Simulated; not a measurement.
# The interstitial Mg_i (void) in ZnS (F-43m) at charge +2

How does the lattice of ZnS (F-43m) respond to Mg_i (void) at charge +2, and which states lie at the filling edge? The model is a cell of 54 host atoms with 1 Mg put in.

Method: plane-wave PAW DFT, r2SCAN; relaxation and single points of a defect supercell at fixed charge in a uniform background.

## 1. Set-up

The cell holds 55 atoms: 27 Zn, 27 S and 1 Mg. Cell: a = 11.435 Å, b = 11.435 Å, c = 11.435 Å, α = 60.0°, β = 60.0°, γ = 60.0°. It derives from ZnS (space group F-43m). Nearest the centre at fractional (0.083, 0.750, 0.750): Mg55 at 0.00 Å, Zn17 at 2.33 Å, Zn13 at 2.33 Å, Zn5 at 2.33 Å, Zn35 at 2.33 Å, S52 at 2.70 Å, S48 at 2.70 Å, S54 at 2.70 Å. The cell carries charge +2.

Screening for the image-charge correction: ε∞ = 6.09, ε0 = 9.21, computed on the host (DFPT, PBEsol, on the r2SCAN cell), and a cell off the functional's own equilibrium shifts the ionic part.

The cell's shortest repeat is 11.4 Å.

## 2. Geometry, r2SCAN

Random displacements of about 0.05 Å break the site symmetry at the start, so that the relaxation can reach a distorted minimum if there is one. Forces are taken at one point at (¼, ¼, ¼). The cell holds 2 electrons fewer than the neutral one, with a uniform background that keeps it neutral on the whole.

The input, qp2.relax/input.yaml:

```yaml
crystal:
  lattice:
    - [0.0, 8.08548368, 8.08548368]
    - [8.08548368, 0.0, 8.08548368]
    - [8.08548368, 8.08548368, 0.0]
  atoms:
    - { symbol: Zn, position: [0.0, 0.0, 0.0] }
    - { symbol: S, position: [0.25, 0.25, 0.25] }
    - { symbol: Zn, position: [0.0, 0.0, 0.33333333] }
    - { symbol: S, position: [0.25, 0.25, 0.58333333] }
    - { symbol: Zn, position: [0.0, 0.0, 0.66666667] }
    - { symbol: S, position: [0.25, 0.25, 0.91666667] }
    - { symbol: Zn, position: [0.0, 0.33333333, 0.0] }
    - { symbol: S, position: [0.25, 0.58333333, 0.25] }
    - { symbol: Zn, position: [0.0, 0.33333333, 0.33333333] }
    - { symbol: S, position: [0.25, 0.58333333, 0.58333333] }
    - { symbol: Zn, position: [0.0, 0.33333333, 0.66666667] }
    - { symbol: S, position: [0.25, 0.58333333, 0.91666667] }
    - { symbol: Zn, position: [0.0, 0.66666667, 0.0] }
    - { symbol: S, position: [0.25, 0.91666667, 0.25] }
    - { symbol: Zn, position: [0.0, 0.66666667, 0.33333333] }
    - { symbol: S, position: [0.25, 0.91666667, 0.58333333] }
    - { symbol: Zn, position: [0.0, 0.66666667, 0.66666667] }
    - { symbol: S, position: [0.25, 0.91666667, 0.91666667] }
    - { symbol: Zn, position: [0.33333333, 0.0, 0.0] }
    - { symbol: S, position: [0.58333333, 0.25, 0.25] }
    - { symbol: Zn, position: [0.33333333, 0.0, 0.33333333] }
    - { symbol: S, position: [0.58333333, 0.25, 0.58333333] }
    - { symbol: Zn, position: [0.33333333, 0.0, 0.66666667] }
    - { symbol: S, position: [0.58333333, 0.25, 0.91666667] }
    - { symbol: Zn, position: [0.33333333, 0.33333333, 0.0] }
    - { symbol: S, position: [0.58333333, 0.58333333, 0.25] }
    - { symbol: Zn, position: [0.33333333, 0.33333333, 0.33333333] }
    - { symbol: S, position: [0.58333333, 0.58333333, 0.58333333] }
    - { symbol: Zn, position: [0.33333333, 0.33333333, 0.66666667] }
    - { symbol: S, position: [0.58333333, 0.58333333, 0.91666667] }
    - { symbol: Zn, position: [0.33333333, 0.66666667, 0.0] }
    - { symbol: S, position: [0.58333333, 0.91666667, 0.25] }
    - { symbol: Zn, position: [0.33333333, 0.66666667, 0.33333333] }
    - { symbol: S, position: [0.58333333, 0.91666667, 0.58333333] }
    - { symbol: Zn, position: [0.33333333, 0.66666667, 0.66666667] }
    - { symbol: S, position: [0.58333333, 0.91666667, 0.91666667] }
    - { symbol: Zn, position: [0.66666667, 0.0, 0.0] }
    - { symbol: S, position: [0.91666667, 0.25, 0.25] }
    - { symbol: Zn, position: [0.66666667, 0.0, 0.33333333] }
    - { symbol: S, position: [0.91666667, 0.25, 0.58333333] }
    - { symbol: Zn, position: [0.66666667, 0.0, 0.66666667] }
    - { symbol: S, position: [0.91666667, 0.25, 0.91666667] }
    - { symbol: Zn, position: [0.66666667, 0.33333333, 0.0] }
    - { symbol: S, position: [0.91666667, 0.58333333, 0.25] }
    - { symbol: Zn, position: [0.66666667, 0.33333333, 0.33333333] }
    - { symbol: S, position: [0.91666667, 0.58333333, 0.58333333] }
    - { symbol: Zn, position: [0.66666667, 0.33333333, 0.66666667] }
    - { symbol: S, position: [0.91666667, 0.58333333, 0.91666667] }
    - { symbol: Zn, position: [0.66666667, 0.66666667, 0.0] }
    - { symbol: S, position: [0.91666667, 0.91666667, 0.25] }
    - { symbol: Zn, position: [0.66666667, 0.66666667, 0.33333333] }
    - { symbol: S, position: [0.91666667, 0.91666667, 0.58333333] }
    - { symbol: Zn, position: [0.66666667, 0.66666667, 0.66666667] }
    - { symbol: S, position: [0.91666667, 0.91666667, 0.91666667] }
    - { symbol: Mg, position: [0.083333, 0.75, 0.75] }
  host:
    repeats: [3, 3, 3]
    atoms:
      - { symbol: Zn, position: [0.0, 0.0, 0.0] }
      - { symbol: S, position: [0.75, 0.75, 0.75] }
total_charge: 2
basis:
  ecutwfc: 500
  xc_grid: 2
hamiltonian:
  xc: r2scan
  pseudopotentials: { kind: paw, paw: { folder: soft_1 } }
kpoints:
  mp_grid: { grid: [1, 1, 1], shift: [0.25, 0.25, 0.25] }
scf:
  occupations: { method: fixed }
  max_iter: 60
output:
  forces: true
  charged_corrections:
    epsilon: 6.09
    static_epsilon: 9.21
    defect_position: [0.083333, 0.75, 0.75]
relax:
  f_tol: 0.02
  max_steps: 80
  random_displacement: { amplitude: 0.05, seed: 8753 }
checkpoint:
  write: "../qp2.relax.run"
  compress: false
  write_wavefunctions: true
  write_every: 100000
```

The run is started by

```
$ dft run input.yaml --threads 4 --pin off --max-ram 15073MiB --backend cpu --events-out ev --progress --plain --runs-dir out
```

Numbers of over 12 decimals in the logs are rounded to 6 here.

What it wrote:

```text
[... repeated set-up lines and file paths are left out, and long positions are rounded to six places ...]
Engine: dft, aarch64-unknown-linux-gnu
Pseudopotentials: kind: paw
Pseudopotential: Zn, paw, valence charge 12, recommended cutoff 500 eV (meta_gga), soft_1/Zn.paw
Pseudopotential: S, paw, valence charge 6, recommended cutoff 500 eV (meta_gga), soft_1/S.paw
Pseudopotential: Mg, paw, valence charge 10, recommended cutoff 500 eV (meta_gga), soft_1/Mg.paw
Functional definition: r2SCAN
  parameter k0 = 0.174
  parameter k1 = 0.065
  parameter a1 = 4.9479
  exchange = r2scan_x(k0 = k0, k1 = k1, a1 = a1)
  correlation = r2scan_c
Crystal: 55 atoms, lattice volume = 1057.178 Å³
Basis set: ecut = 500 eV, 26813 PW (Γ), exchange–correlation on 180×180×180 points (8 copies of the dense FFT grid, shifted against one another)
Bands: 302, of which v1, the nominal top of the filled ones, is band 247 counted from 1 (246 counted from 0)
Symmetry: 1 space group operations
k-points: 1
Non-local potential: Zn, projectors of the file, l = 0: 2, l = 1: 2, l = 2: 3, l = 3: 1
Non-local potential: S, projectors of the file, l = 0: 2, l = 1: 2, l = 2: 1
Non-local potential: Mg, projectors of the file, l = 0: 3, l = 1: 2, l = 2: 1
PAW form: soft (Blöchl's): semilocal exchange-correlation on the pseudo side does not see the compensation charge
PAW frozen core: Zn, regenerated for the run's functional (the file was generated under x = pbe(κ = 0.804, μ = 0.219515), c = pbe(β = 0.066725))
PAW frozen core: S, regenerated for the run's functional (the file was generated under x = pbe(κ = 0.804, μ = 0.219515), c = pbe(β = 0.066725))
PAW frozen core: Mg, regenerated for the run's functional (the file was generated under x = pbe(κ = 0.804, μ = 0.219515), c = pbe(β = 0.066725))
PAW one-centre angular grid: Zn, 590 points (default); XC on 160 Gauss nodes
PAW one-centre angular grid: S, 302 points (default); XC on 160 Gauss nodes
PAW one-centre angular grid: Mg, 302 points (default); XC on 224 Gauss nodes
Initial density: superposition of atomic densities (chi_scale 0.1, normalization cell, long waves kept (reshape's long-wave potential 0.18 eV rms))
Initial wavefunctions: pseudopotential atomic-orbital guess
Functional: x = r2scan, c = r2scan; τ floored in thin density (d = 2e-4 eV/Å³)
SCF iter   1: F=—  HF=-116243.217493 eV  |F-HF|=—  |Δ(HF+E_count)|=         —  Δρ=6.85e-2  dr2=2.77e1  dr2_τ=3.98e-1  ethr=3.10e-3  ⟨swp⟩=5.0  Hψ=1126  notcnv=0  defer=53
preconditioner: auto → Resta (q_TF=auto, 2.403 Å⁻¹)  ε∞=5.3  [insulator: Δε(μ)=2.393 eV  Ē_g=12.180 eV  n_scr=258 (ndim 8)  ℏωp=25.2 eV  f_vac=0.000  ε∞_Penn≈5.3]
SCF iter   2: F=—  HF=-116238.171304 eV  |F-HF|=—  |Δ(HF+E_count)|=    5.05e0  Δρ=1.92e-2  dr2=3.65e0  dr2_τ=6.83e-2  ethr=3.10e-3  ⟨swp⟩=3.0  Hψ=555  notcnv=0  defer=51
SCF iter   3: F=—  HF=-116238.050766 eV  |F-HF|=—  |Δ(HF+E_count)|=   1.21e-1  Δρ=1.43e-2  dr2=1.67e0  dr2_τ=1.45e-2  ethr=7.38e-4  ⟨swp⟩=3.0  Hψ=552  notcnv=0  defer=52
SCF iter   4: F=—  HF=-116238.078672 eV  |F-HF|=—  |Δ(HF+E_count)|=   2.79e-2  Δρ=5.17e-3  dr2=1.78e-1  dr2_τ=1.86e-3  ethr=3.39e-4  ⟨swp⟩=3.0  Hψ=472  notcnv=0  defer=53
SCF iter   5: F=—  HF=-116238.119295 eV  |F-HF|=—  |Δ(HF+E_count)|=   4.06e-2  Δρ=1.73e-3  dr2=1.82e-2  dr2_τ=4.34e-4  ethr=3.60e-5  ⟨swp⟩=3.0  Hψ=549  notcnv=0  defer=53
SCF iter   6: F=—  HF=-116238.116992 eV  |F-HF|=—  |Δ(HF+E_count)|=   2.30e-3  Δρ=8.53e-4  dr2=4.29e-3  dr2_τ=4.72e-5  ethr=3.68e-6  ⟨swp⟩=2.0  Hψ=501  notcnv=0  defer=53
SCF iter   7: F=—  HF=-116238.117443 eV  |F-HF|=—  |Δ(HF+E_count)|=   4.51e-4  Δρ=3.45e-4  dr2=9.23e-4  dr2_τ=1.17e-5  ethr=8.69e-7  ⟨swp⟩=2.0  Hψ=470  notcnv=0  defer=53
SCF iter   8: F=—  HF=-116238.117792 eV  |F-HF|=—  |Δ(HF+E_count)|=   3.49e-4  Δρ=1.43e-4  dr2=9.09e-5  dr2_τ=1.47e-6  ethr=1.87e-7  ⟨swp⟩=2.0  Hψ=466  notcnv=0  defer=53
SCF iter   9: F=—  HF=-116238.117826 eV  |F-HF|=—  |Δ(HF+E_count)|=   3.42e-5  Δρ=7.29e-5  dr2=2.64e-5  dr2_τ=2.56e-7  ethr=1.84e-8  ⟨swp⟩=2.0  Hψ=468  notcnv=0  defer=53
SCF iter  10: F=-116238.117818 eV  HF=-116238.117818 eV  |F-HF|=4.24e-7  |Δ(HF+E_count)|=   8.32e-6  Δρ=2.07e-5  dr2=2.42e-6  dr2_τ=4.54e-8  ethr=2.02e-9  ⟨swp⟩=6.0  Hψ=1204  notcnv=0
SCF 1 converged in 10 iterations: F = -116238.117818 eV  dr2 = 2.42e-6
  greatest PAW one-centre occupation: 1.000 electrons in one spin orbital (limit 2), on the Mg atom at site 54 (counted from 0), in its partial waves of l = 0
relax step   1: F+E_penalty+E_count = -116238.11781773 eV  Δ(F+E_penalty+E_count) = +0.000e0 eV  max|allowed force component| = 2.667e0 eV/Å  Δτ_max = 0.0000 Å  (10 SCF iters, dr2 threshold 1.00e-5 eV, accepted)
[... the SCF cycles and remarks between the steps are left out from here to the last step ...]
relax step   2: F+E_penalty+E_count = -116240.04639871 eV  Δ(F+E_penalty+E_count) = -1.929e0 eV  max|allowed force component| = 1.363e0 eV/Å  Δτ_max = 0.1341 Å  (6 SCF iters, dr2 threshold 1.00e-4 eV, accepted)
relax step   3: F+E_penalty+E_count = -116240.73517290 eV  Δ(F+E_penalty+E_count) = -6.888e-1 eV  max|allowed force component| = 1.121e-1 eV/Å  Δτ_max = 0.1678 Å  (6 SCF iters, dr2 threshold 1.00e-4 eV, accepted)
relax step   4: F+E_penalty+E_count = -116240.72460197 eV  Δ(F+E_penalty+E_count) = +1.057e-2 eV  max|allowed force component| = 1.997e-1 eV/Å  Δτ_max = 0.0411 Å  (7 SCF iters, dr2 threshold 7.86e-7 eV, rejected (line search))
relax step   5: F+E_penalty+E_count = -116240.73765780 eV  Δ(F+E_penalty+E_count) = -2.485e-3 eV  max|allowed force component| = 3.905e-2 eV/Å  Δτ_max = 0.0206 Å  (8 SCF iters, accepted)
SCF iter   1: F=—  HF=-116240.735939 eV  |F-HF|=—  |Δ(HF+E_count)|=         —  Δρ=5.39e-4  dr2=1.71e-3  dr2_τ=5.33e-3  ethr=3.64e-6  ⟨swp⟩=6.0  Hψ=845  notcnv=0  defer=53
SCF iter   2: F=—  HF=-116240.739979 eV  |F-HF|=—  |Δ(HF+E_count)|=   4.04e-3  Δρ=2.77e-4  dr2=3.55e-4  dr2_τ=1.01e-5  ethr=3.47e-7  ⟨swp⟩=2.0  Hψ=575  notcnv=0  defer=53
SCF iter   3: F=—  HF=-116240.740003 eV  |F-HF|=—  |Δ(HF+E_count)|=   2.41e-5  Δρ=7.38e-5  dr2=3.25e-5  dr2_τ=1.28e-6  ethr=7.18e-8  ⟨swp⟩=2.0  Hψ=462  notcnv=0  defer=53
SCF iter   4: F=—  HF=-116240.740682 eV  |F-HF|=—  |Δ(HF+E_count)|=   6.79e-4  Δρ=3.47e-5  dr2=7.11e-6  dr2_τ=9.21e-8  ethr=6.57e-9  ⟨swp⟩=2.0  Hψ=503  notcnv=0  defer=46
SCF iter   5: F=—  HF=-116240.740679 eV  |F-HF|=—  |Δ(HF+E_count)|=   2.60e-6  Δρ=1.08e-5  dr2=1.06e-6  dr2_τ=1.73e-8  ethr=1.44e-9  ⟨swp⟩=2.0  Hψ=472  notcnv=0  defer=46
SCF iter   6: F=-116240.740679 eV  HF=-116240.740679 eV  |F-HF|=5.14e-9  |Δ(HF+E_count)|=   5.80e-7  Δρ=1.81e-6  dr2=3.77e-8  dr2_τ=1.93e-9  ethr=2.02e-11  ⟨swp⟩=4.0  Hψ=1452  notcnv=0
SCF 6 converged in 6 iterations: F = -116240.740679 eV  dr2 = 3.77e-8
relax step   6: F+E_penalty+E_count = -116240.74067950 eV  Δ(F+E_penalty+E_count) = -3.022e-3 eV  max|allowed force component| = 8.630e-3 eV/Å  Δτ_max = 0.0098 Å  (6 SCF iters, accepted)
NSCF: frozen V_eff on 1 k-points
the band table was solved once a step of the walk had ended and its energy, with any forces and stress, was formed, with the checks that follow a solve (1326 applications of the Hamiltonian). They found nothing against the state; [...]
iter 1 solved again at ethr=7.68e-12 eV; its pass at ethr=3.10e-3 eV (dr2=3.79e-8 eV) is discarded
SCF iter   1: F=—  HF=-116240.740679 eV  |F-HF|=—  |Δ(HF+E_count)|=         —  Δρ=1.81e-6  dr2=3.77e-8  dr2_τ=1.93e-9  ethr=7.68e-12  ⟨swp⟩=1.0  Hψ=841  notcnv=0
SCF iter   2: F=-116240.740680 eV  HF=-116240.740679 eV  |F-HF|=6.07e-9  |Δ(HF+E_count)|=   6.49e-9  Δρ=1.01e-6  dr2=1.45e-8  dr2_τ=1.71e-10  ethr=7.62e-12  ⟨swp⟩=4.0  Hψ=784  notcnv=0
SCF 7 converged in 2 iterations: F = -116240.740680 eV  dr2 = 1.45e-8
NSCF: frozen V_eff on 1 k-points
the band table was solved once a step of the walk had ended and its energy, with any forces and stress, was formed, with the checks that follow a solve (911 applications of the Hamiltonian). They found nothing against the state; [...]
SCF converged after 2 iterations
Free energy (F): -116240.740680 eV
Harris-Foulkes:  -116240.740679 eV  (|F-HF|=6.07e-9)
Internal energy: -116240.740680 eV  (E = F + TS)
E sigma→0 (E₀):  -116240.740680 eV
Fermi energy:    5.740949 eV
--- Per-component energies (eV) ---
  E_band       = -326.465320
  E_kinetic    = 6862.370765
  E_local      = -62831.709686  (includes V_loc(G=0)·N_el)
  E_nonlocal   = 23427.000588
  E_hartree    = 23973.706988
  E_xc         = -4168.544228
  E_vxc        = -3809.767494  (∫ρ·V_xc dr)
  E_paw        = -68701.761641  (= ΣΔE_a)
  E_vpaw       = -12106.583219  (= ΣTr[D̂ρ^β])
  E_aug_tail   = 0.001888  (compensation charges beyond the density's cutoff)
  E_vtau       = 184.807174  (kinetic-family band-sum trace: ∫τ·v_τ [+ j·A + Jᵃ·Aᵃ] dr)
  E_ewald      = -34793.884788
  E_core_change = -7.920565  (= ΣΔE_core)
  E_smearing   = -0.000000  (= −TS)
  E_closure    = 0.000000  (closes the sum)
  E_deformation_potential = 24.290488  (in the stress; not in F)
  Σ components = -116240.740680   (vs F -116240.740680, Δ=0.00e0)
--- Forces (eV/Å), atoms counted from 1 ---
  atom   1  Zn     0.00128585     0.00162316     0.00241053
  atom   2  S     -0.00393543    -0.00074853    -0.00308559
  [... 2 atoms left out ...]
  atom   5  Zn     0.00017867    -0.00392437     0.00042223
  [... 4 atoms left out ...]
  atom  10  S     -0.00207962    -0.00449768    -0.00017139
  [... 2 atoms left out ...]
  atom  13  Zn     0.00575727    -0.00039175    -0.00299189
  [... 2 atoms left out ...]
  atom  16  S     -0.00050782    -0.00035530    -0.00559702
  atom  17  Zn     0.00179724     0.00039318     0.00261729
  [... 17 atoms left out ...]
  atom  35  Zn    -0.00075755     0.00579719     0.00201858
  [... 12 atoms left out ...]
  atom  48  S     -0.00135683    -0.00161070    -0.00094789
  [... 3 atoms left out ...]
  atom  52  S     -0.00342885     0.00020416    -0.00052470
  [... 1 atom left out ...]
  atom  54  S     -0.00216279     0.00059808    -0.00269128
  atom  55  Mg     0.00748291     0.00504210     0.00862822
  max |Σ_I F_I| component: 2.01e-3 eV/Å
--- Charged-cell corrections in eV (Makov–Payne, q = +2.000 e, ε = 9.210) ---
  F (periodic)     = -116240.740680  (uncorrected; the corrections below are reported, never added to it)
  E_corr1          = +0.886569  (monopole, q²α_M/2εL)
  F Makov-Payne    = -116239.854111  (F + E_corr1; no measured alignment; for a localised charge, not one spread in a band: unchecked)
  no potential alignment in this run, which stands beside a crystal: run the host's input off dft write-host-input, and read the two finished runs by dft place-levels (neither reads a slab, a wire or a sheet, whose cell leaves a vacuum)
--- Band table (eV) ---
  k-point 0: bands = ["-72.8663", "-37.9758", "-37.9705", "-37.9703", [... 294 left out ...] "13.0319", "13.0483", "13.0491", "13.1274"]
--- Relaxed structure (6 steps of the walk, 5 accepted, 0 SCFs on fresh bases) ---
  F+E_penalty+E_count = -116240.74067950 eV   max|allowed force component| = 8.630e-3 eV/Å
  atoms:
    - { symbol: Zn, position: [0.002381, -3.139678160635488e-5, -6.539878130624164e-5] }
    - { symbol: S, position: [0.251302, 0.249835, 0.249575] }
    [... 2 atoms left out ...]
    - { symbol: Zn, position: [-0.009681, 0.028525, 0.656206] }
    [... 4 atoms left out ...]
    - { symbol: S, position: [0.246832, 0.586726, 0.586582] }
    [... 2 atoms left out ...]
    - { symbol: Zn, position: [-0.009496, 0.656052, 0.028427] }
    [... 2 atoms left out ...]
    - { symbol: S, position: [0.246981, 0.912960, 0.586601] }
    - { symbol: Zn, position: [-0.009770, 0.656196, 0.656179] }
    [... 17 atoms left out ...]
    - { symbol: Zn, position: [0.362584, 0.656318, 0.655904] }
    [... 12 atoms left out ...]
    - { symbol: S, position: [0.920763, 0.586688, 0.912725] }
    [... 3 atoms left out ...]
    - { symbol: S, position: [0.920795, 0.912798, 0.586612] }
    [... 1 atom left out ...]
    - { symbol: S, position: [0.920860, 0.912868, 0.912788] }
    - { symbol: Mg, position: [0.083555, 0.749485, 0.749468] }
```

Wall time 3.3 min (4 threads of Arm Neoverse V1, shared host); peak memory 2.8 GiB.

The steps of the relaxation:

```tsv
step	energy less that of the first step (eV)	largest force component (eV/Å)
1	0.0000	2.6674
2	-1.9286	1.3635
3	-2.6174	0.1121
4	-2.6068	0.1997
5	-2.6198	0.0391
6	-2.6229	0.0086
```

Relaxation step 4 was tried and not accepted.

The atoms that moved most (Å, from the sites as typed, ahead of the random displacement, the mean shift of all atoms taken out):

```tsv
atom	dx	dy	dz	length
Zn17	-0.163	-0.163	-0.164	0.282
Zn13	0.151	0.154	-0.162	0.270
Zn35	-0.164	0.151	0.153	0.270
Zn5	0.153	-0.162	0.153	0.270
S46	-0.080	-0.079	-0.080	0.138
S44	0.077	0.076	-0.069	0.129
S28	-0.070	0.077	0.076	0.128
S40	0.076	-0.070	0.076	0.128
```

The largest force component ends at 0.0086 eV/Å, within the tolerance of 0.02 eV/Å. The energy fell by 2.62 eV, counted from the randomly displaced start.

Neighbours of Mg55 at the end:

```tsv
atom	distance (Å)
Zn13	2.604
Zn35	2.605
Zn5	2.605
Zn17	2.613
S48	2.633
S52	2.633
S10	2.633
S12	2.642
S54	2.642
S16	2.643
```

(Part 1 of 2 ends here.)

[Logs are printed without paths, hosts, clocks, repeated set-up lines and the standing remarks that a program may print on its own settings, such as how far it seeks lower states.]

[Hosts, paths, dates, database ids (printed as entryN), source tags and the programs' standing remarks are cut or masked in the printed files.]

[A defect's name tells the site on which it was built; relaxed atoms can leave that site.]

[For some hosts the program warned that the k-mesh of the response run may be too coarse for force constants and the static dielectric constant; such warnings are not shown here.]
